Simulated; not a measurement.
# Preparing BiBrO (P4/nmm) as a host crystal, part 2 of 2

Aim: the runs on the perfect crystal BiBrO (P4/nmm) that a defect calculation needs first.

Plane-wave PAW DFT, PBEsol; single point of the host's primitive cell on a dense mesh (the session's first sound run).

So far: The starting structure; Primitive cell on a dense mesh; Self-consistent run; Defect free supercell relaxed from its symmetric sites.

## 5. Defect free supercell relaxed from displaced atoms

This step: plane-wave PAW DFT, PBEsol; relaxation of the defect-free supercell from random displacements, a test of the host's stability.

pristine.rattled/input.yaml reads:

```yaml
crystal:
  lattice:
    - [7.8101504229, 7.8101504229, 0.0]
    - [-7.8101504229, 7.8101504229, 0.0]
    - [0.0, 0.0, 8.3389977327]
  atoms:
    - { symbol: Bi, position: [0.125, 0.125, 0.849602579] }
    - { symbol: Bi, position: [0.375, 0.375, 0.849602579] }
    - { symbol: Bi, position: [0.125, 0.375, 0.150397421] }
    - { symbol: Bi, position: [0.375, 0.125, 0.150397421] }
    - { symbol: Br, position: [0.125, 0.375, 0.6641212579] }
    - { symbol: Br, position: [0.375, 0.125, 0.6641212579] }
    - { symbol: Br, position: [0.125, 0.125, 0.3358787421] }
    - { symbol: Br, position: [0.375, 0.375, 0.3358787421] }
    - { symbol: O, position: [0.0, 0.0, 0.0] }
    - { symbol: O, position: [0.25, 0.25, 0.0] }
    - { symbol: O, position: [0.0, 0.25, 0.0] }
    - { symbol: O, position: [0.25, 0.0, 0.0] }
    - { symbol: Bi, position: [0.125, 0.625, 0.849602579] }
    - { symbol: Bi, position: [0.375, 0.875, 0.849602579] }
    - { symbol: Bi, position: [0.125, 0.875, 0.150397421] }
    - { symbol: Bi, position: [0.375, 0.625, 0.150397421] }
    - { symbol: Br, position: [0.125, 0.875, 0.6641212579] }
    - { symbol: Br, position: [0.375, 0.625, 0.6641212579] }
    - { symbol: Br, position: [0.125, 0.625, 0.3358787421] }
    - { symbol: Br, position: [0.375, 0.875, 0.3358787421] }
    - { symbol: O, position: [0.0, 0.5, 0.0] }
    - { symbol: O, position: [0.25, 0.75, 0.0] }
    - { symbol: O, position: [0.0, 0.75, 0.0] }
    - { symbol: O, position: [0.25, 0.5, 0.0] }
    - { symbol: Bi, position: [0.625, 0.125, 0.849602579] }
    - { symbol: Bi, position: [0.875, 0.375, 0.849602579] }
    - { symbol: Bi, position: [0.625, 0.375, 0.150397421] }
    - { symbol: Bi, position: [0.875, 0.125, 0.150397421] }
    - { symbol: Br, position: [0.625, 0.375, 0.6641212579] }
    - { symbol: Br, position: [0.875, 0.125, 0.6641212579] }
    - { symbol: Br, position: [0.625, 0.125, 0.3358787421] }
    - { symbol: Br, position: [0.875, 0.375, 0.3358787421] }
    - { symbol: O, position: [0.5, 0.0, 0.0] }
    - { symbol: O, position: [0.75, 0.25, 0.0] }
    - { symbol: O, position: [0.5, 0.25, 0.0] }
    - { symbol: O, position: [0.75, 0.0, 0.0] }
    - { symbol: Bi, position: [0.625, 0.625, 0.849602579] }
    - { symbol: Bi, position: [0.875, 0.875, 0.849602579] }
    - { symbol: Bi, position: [0.625, 0.875, 0.150397421] }
    - { symbol: Bi, position: [0.875, 0.625, 0.150397421] }
    - { symbol: Br, position: [0.625, 0.875, 0.6641212579] }
    - { symbol: Br, position: [0.875, 0.625, 0.6641212579] }
    - { symbol: Br, position: [0.625, 0.625, 0.3358787421] }
    - { symbol: Br, position: [0.875, 0.875, 0.3358787421] }
    - { symbol: O, position: [0.5, 0.5, 0.0] }
    - { symbol: O, position: [0.75, 0.75, 0.0] }
    - { symbol: O, position: [0.5, 0.75, 0.0] }
    - { symbol: O, position: [0.75, 0.5, 0.0] }
basis:
  ecutwfc: 340
  xc_grid: 2
hamiltonian:
  xc: pbesol
kpoints:
  mp_grid: { grid: [1, 1, 1] }
scf:
  occupations: { method: fermi_dirac, width: 0.01 }
  max_iter: 80
output:
  forces: true
relax:
  f_tol: 0.01
  max_steps: 120
  random_displacement: { amplitude: 0.08, seed: 57 }
checkpoint:
  write: "../pristine.rattled.run"
  compress: false
  write_wavefunctions: false
  write_every: 100000
```

On the command line:

```sh
dft run input.yaml --threads 4 --pin off --max-ram 7536MiB --backend cpu --events-out ev --progress --plain --runs-dir out
```

Numbers of over 12 decimals in the logs are rounded to 6 here.

The program printed:

```text
[...]
Crystal: 48 atoms, lattice volume = 1017.332 Å³
Basis set: ecut = 340 eV, 14461 PW (Γ), exchange–correlation on 144×144×108 points (8 copies of the dense FFT grid, shifted against one another)
Bands: 272, of which v1, the nominal top of the filled ones, is band 224 counted from 1 (223 counted from 0)
Symmetry: 1 space group operations
k-points: 1
[...]
SCF iter   1: F=—  HF=-248639.917163 eV  |F-HF|=—  |Δ(HF+E_count)|=         —  Δρ=1.07e-2  dr2=7.51e-1  ethr=1.77e-3  ⟨swp⟩=7.0  Hψ=1110  notcnv=0
[...]
SCF iter   8: F=-248639.741095 eV  HF=-248639.741096 eV  |F-HF|=9.89e-7  |Δ(HF+E_count)|=   7.28e-7  Δρ=1.35e-5  dr2=1.74e-6  ethr=5.58e-10  ⟨swp⟩=4.0  Hψ=836  notcnv=0
SCF 1 converged in 8 iterations: F = -248639.741095 eV  dr2 = 1.74e-6
[...]
relax step   1: F+E_penalty+E_count = -248639.74109523 eV  Δ(F+E_penalty+E_count) = +0.000e0 eV  max|allowed force component| = 1.353e0 eV/Å  Δτ_max = 0.0000 Å  (8 SCF iters, dr2 threshold 2.50e-6 eV, accepted)
[...]
relax step   2: F+E_penalty+E_count = -248640.14024883 eV  Δ(F+E_penalty+E_count) = -3.992e-1 eV  max|allowed force component| = 1.190e0 eV/Å  Δτ_max = 0.1939 Å  (6 SCF iters, dr2 threshold 1.00e-4 eV, accepted)
relax step   3: F+E_penalty+E_count = -248640.80420124 eV  Δ(F+E_penalty+E_count) = -6.640e-1 eV  max|allowed force component| = 4.325e-2 eV/Å  Δτ_max = 0.1278 Å  (6 SCF iters, dr2 threshold 8.85e-5 eV, accepted)
relax step   4: F+E_penalty+E_count = -248640.80423929 eV  Δ(F+E_penalty+E_count) = -3.805e-5 eV  max|allowed force component| = 4.404e-2 eV/Å  Δτ_max = 0.0000 Å  (5 SCF iters, accepted)
relax step   5: F+E_penalty+E_count = -248640.80539296 eV  Δ(F+E_penalty+E_count) = -1.154e-3 eV  max|allowed force component| = 4.250e-3 eV/Å  Δτ_max = 0.0066 Å  (6 SCF iters, dr2 threshold 1.21e-7 eV, accepted)
[...]
SCF iter   3: F=-248640.805393 eV  HF=-248640.805393 eV  |F-HF|=2.50e-9  |Δ(HF+E_count)|=   6.55e-9  Δρ=6.72e-7  dr2=3.65e-9  ethr=1.07e-11  ⟨swp⟩=3.0  Hψ=719  notcnv=0
SCF 6 converged in 3 iterations: F = -248640.805393 eV  dr2 = 3.65e-9
relax step   6: F+E_penalty+E_count = -248640.80539304 eV  Δ(F+E_penalty+E_count) = -7.890e-8 eV  max|allowed force component| = 4.262e-3 eV/Å  Δτ_max = 0.0000 Å  (3 SCF iters, accepted)
SCF converged after 3 iterations
Free energy (F): -248640.805393 eV
[...]
Internal energy: -248640.805393 eV  (E = F + TS)
E sigma→0 (E₀):  -248640.805393 eV
Fermi energy:    8.170937 eV
[...]
--- Forces (eV/Å), atoms counted from 1 ---
  atom   1  Bi    -0.00068564     0.00056371     0.00189519
  atom   2  Bi    -0.00029399    -0.00030415     0.00298899
  atom   3  Bi     0.00090992     0.00049179    -0.00161472
  atom   4  Bi     0.00136984     0.00005636    -0.00271874
  atom   5  Br    -0.00007364     0.00023434    -0.00024890
  atom   6  Br    -0.00069874    -0.00031490    -0.00125321
  atom   7  Br     0.00028953     0.00048752     0.00023584
  atom   8  Br    -0.00032936     0.00095052     0.00038998
  atom   9  O     -0.00082564    -0.00012689    -0.00044343
  atom  10  O     -0.00131672     0.00005226    -0.00034695
  atom  11  O      0.00018121    -0.00092217    -0.00007582
  atom  12  O      0.00049041     0.00015517     0.00078086
  atom  13  Bi     0.00020576    -0.00071375     0.00167140
  atom  14  Bi     0.00028839    -0.00085431     0.00426207
  atom  15  Bi     0.00045466     0.00060013    -0.00117056
  atom  16  Bi     0.00007022     0.00054859    -0.00248199
  atom  17  Br    -0.00029646    -0.00014858    -0.00074153
  atom  18  Br    -0.00024742    -0.00021743    -0.00041775
  atom  19  Br     0.00024840     0.00002808     0.00074844
  atom  20  Br    -0.00067663     0.00002158     0.00051826
  atom  21  O      0.00023750     0.00017795    -0.00052169
  atom  22  O     -0.00030446     0.00100977    -0.00006364
  atom  23  O      0.00019463    -0.00078392    -0.00003877
  atom  24  O     -0.00029274    -0.00091512    -0.00045748
  atom  25  Bi    -0.00068768     0.00020103     0.00179226
  atom  26  Bi     0.00031445     0.00086468     0.00318410
  atom  27  Bi     0.00053093     0.00005169    -0.00079504
  atom  28  Bi    -0.00033978    -0.00002005    -0.00347881
  atom  29  Br    -0.00021508    -0.00046954    -0.00111787
  atom  30  Br     0.00015600    -0.00102745    -0.00106410
  atom  31  Br     0.00051536    -0.00044968    -0.00032041
  atom  32  Br    -0.00051257    -0.00028104     0.00012006
  atom  33  O     -0.00029811    -0.00002924     0.00034955
  atom  34  O      0.00087978    -0.00038714    -0.00001881
  atom  35  O      0.00043344     0.00004854    -0.00065596
  atom  36  O      0.00024463     0.00061898    -0.00057781
  atom  37  Bi     0.00033205    -0.00066273     0.00183540
  atom  38  Bi     0.00012658     0.00064988     0.00380844
  atom  39  Bi     0.00006745    -0.00005717    -0.00095249
  atom  40  Bi    -0.00046053     0.00012679    -0.00245757
  atom  41  Br    -0.00031448     0.00029639    -0.00052651
  atom  42  Br     0.00000772    -0.00113109    -0.00063058
  atom  43  Br     0.00040716     0.00079962    -0.00030899
  atom  44  Br     0.00082440     0.00056368     0.00128696
  atom  45  O      0.00006996     0.00060661    -0.00037429
  atom  46  O      0.00002288    -0.00011998     0.00075019
  atom  47  O     -0.00066715     0.00003620    -0.00054749
  atom  48  O     -0.00033431    -0.00030462    -0.00017753
  max |Σ_I F_I| component: 1.86e-5 eV/Å
--- Relaxed structure (6 steps of the walk, 6 accepted, 0 SCFs on fresh bases) ---
  F+E_penalty+E_count = -248640.80539304 eV   max|allowed force component| = 4.262e-3 eV/Å
  atoms:
    - { symbol: Bi, position: [0.125485, 0.124773, 0.851329] }
    - { symbol: Bi, position: [0.375491, 0.374781, 0.851323] }
    - { symbol: Bi, position: [0.125465, 0.374790, 0.151127] }
    - { symbol: Bi, position: [0.375464, 0.124798, 0.151154] }
    - { symbol: Br, position: [0.125503, 0.374777, 0.662558] }
    - { symbol: Br, position: [0.375531, 0.124743, 0.662584] }
    - { symbol: Br, position: [0.125470, 0.124771, 0.339923] }
    - { symbol: Br, position: [0.375474, 0.374719, 0.339924] }
    - { symbol: O, position: [0.000493, -0.000207, 0.001239] }
    - { symbol: O, position: [0.250502, 0.249757, 0.001243] }
    - { symbol: O, position: [0.000495, 0.249802, 0.001225] }
    - { symbol: O, position: [0.250486, -0.000234, 0.001203] }
    - { symbol: Bi, position: [0.125503, 0.624790, 0.851326] }
    - { symbol: Bi, position: [0.375498, 0.874795, 0.851287] }
    - { symbol: Bi, position: [0.125480, 0.874780, 0.151103] }
    - { symbol: Bi, position: [0.375482, 0.624780, 0.151149] }
    - { symbol: Br, position: [0.125510, 0.874778, 0.662553] }
    - { symbol: Br, position: [0.375505, 0.624761, 0.662543] }
    - { symbol: Br, position: [0.125479, 0.624786, 0.339890] }
    - { symbol: Br, position: [0.375509, 0.874744, 0.339901] }
    - { symbol: O, position: [0.000486, 0.499803, 0.001246] }
    - { symbol: O, position: [0.250491, 0.749763, 0.001228] }
    - { symbol: O, position: [0.000489, 0.749804, 0.001209] }
    - { symbol: O, position: [0.250502, 0.499768, 0.001229] }
    - { symbol: Bi, position: [0.625493, 0.124778, 0.851359] }
    - { symbol: Bi, position: [0.875473, 0.374779, 0.851309] }
    - { symbol: Bi, position: [0.625477, 0.374796, 0.151132] }
    - { symbol: Bi, position: [0.875492, 0.124787, 0.151170] }
    - { symbol: Br, position: [0.625522, 0.374795, 0.662593] }
    - { symbol: Br, position: [0.875517, 0.124836, 0.662581] }
    - { symbol: Br, position: [0.625500, 0.124812, 0.339936] }
    - { symbol: Br, position: [0.875527, 0.374801, 0.339936] }
    - { symbol: O, position: [0.500489, -0.000226, 0.001218] }
    - { symbol: O, position: [0.750493, 0.249812, 0.001238] }
    - { symbol: O, position: [0.500487, 0.249776, 0.001265] }
    - { symbol: O, position: [0.750485, -0.000204, 0.001251] }
    - { symbol: Bi, position: [0.625489, 0.624797, 0.851329] }
    - { symbol: Bi, position: [0.875478, 0.874782, 0.851296] }
    - { symbol: Bi, position: [0.625478, 0.874787, 0.151126] }
    - { symbol: Bi, position: [0.875491, 0.624780, 0.151132] }
    - { symbol: Br, position: [0.625497, 0.874772, 0.662546] }
    - { symbol: Br, position: [0.875526, 0.624846, 0.662555] }
    - { symbol: Br, position: [0.625464, 0.624769, 0.339941] }
    - { symbol: Br, position: [0.875451, 0.874820, 0.339871] }
    - { symbol: O, position: [0.500485, 0.499770, 0.001232] }
    - { symbol: O, position: [0.750493, 0.749800, 0.001202] }
    - { symbol: O, position: [0.500492, 0.749764, 0.001240] }
    - { symbol: O, position: [0.750497, 0.499803, 0.001241] }
```

Elapsed: 13 s, on 4 threads of Intel Xeon Platinum 8488C (Sapphire Rapids), shared host; peak memory 1 GiB; 46 s of CPU time.

The steps of the relaxation:

```
step  energy less that of the first step (eV)  largest force component (eV/Å)
   1                                   0.0000                          1.3531
   2                                  -0.3992                          1.1899
   3                                  -1.0631                          0.0432
   4                                  -1.0631                          0.0440
   5                                  -1.0643                          0.0043
   6                                  -1.0643                          0.0043
```

The atoms that moved most (Å, from the sites as typed, ahead of the random displacement, the mean shift of all atoms taken out):

```
atom     dx      dy      dz  length
Br43  0.000   0.000   0.024   0.024
Br31  0.000   0.000   0.024   0.024
Br32  0.000   0.000   0.024   0.024
 Br8  0.000  -0.001   0.023   0.023
Br18  0.000   0.000  -0.023   0.023
 Br7  0.000   0.000   0.023   0.023
Br41  0.000   0.000  -0.023   0.023
Br17  0.000   0.000  -0.023   0.023
```

The relaxation ends 22 meV an atom lower than the displaced start, with a largest force component of 0.0043 eV/Å.

## 6. Results

```yaml
supercell_relaxed_in_its_symmetry_less_the_displaced_and_relaxed_one: 0.000 eV
energy_an_atom_at_the_zone_centre_alone_less_that_on_the_dense_mesh: 0.035 eV
```

Step 4: First to last step the energy falls by 0.024 eV; the largest move, 0.023 Å, is that of Br5 and 15 other atoms alike. Step 5: The energy fell by 1.064 eV from the randomly displaced start; against the sites as typed, Br43 ends farthest off, by 0.02 Å, once the mean shift is taken out. The displaced cell ends within 0.01 eV of the symmetric one relaxed in its symmetry, so no lower structure shows in this supercell. All at zero temperature.

[Logs are printed without paths, hosts, clocks, repeated set-up lines and the standing remarks that a program may print on its own settings, such as how far it seeks lower states.]

[Hosts, paths, dates, database ids (printed as entryN), source tags and the programs' standing remarks are cut or masked in the printed files.]

[Runs of the host that timed out are not shown.]

[For some hosts the program warned that the k-mesh of the response run may be too coarse for force constants and the static dielectric constant; such warnings are not always shown.]

[The program warned that the k-mesh of a response run behind this text may be too coarse: force constants, and the static dielectric constant and all else formed from them, are not shown converged.]
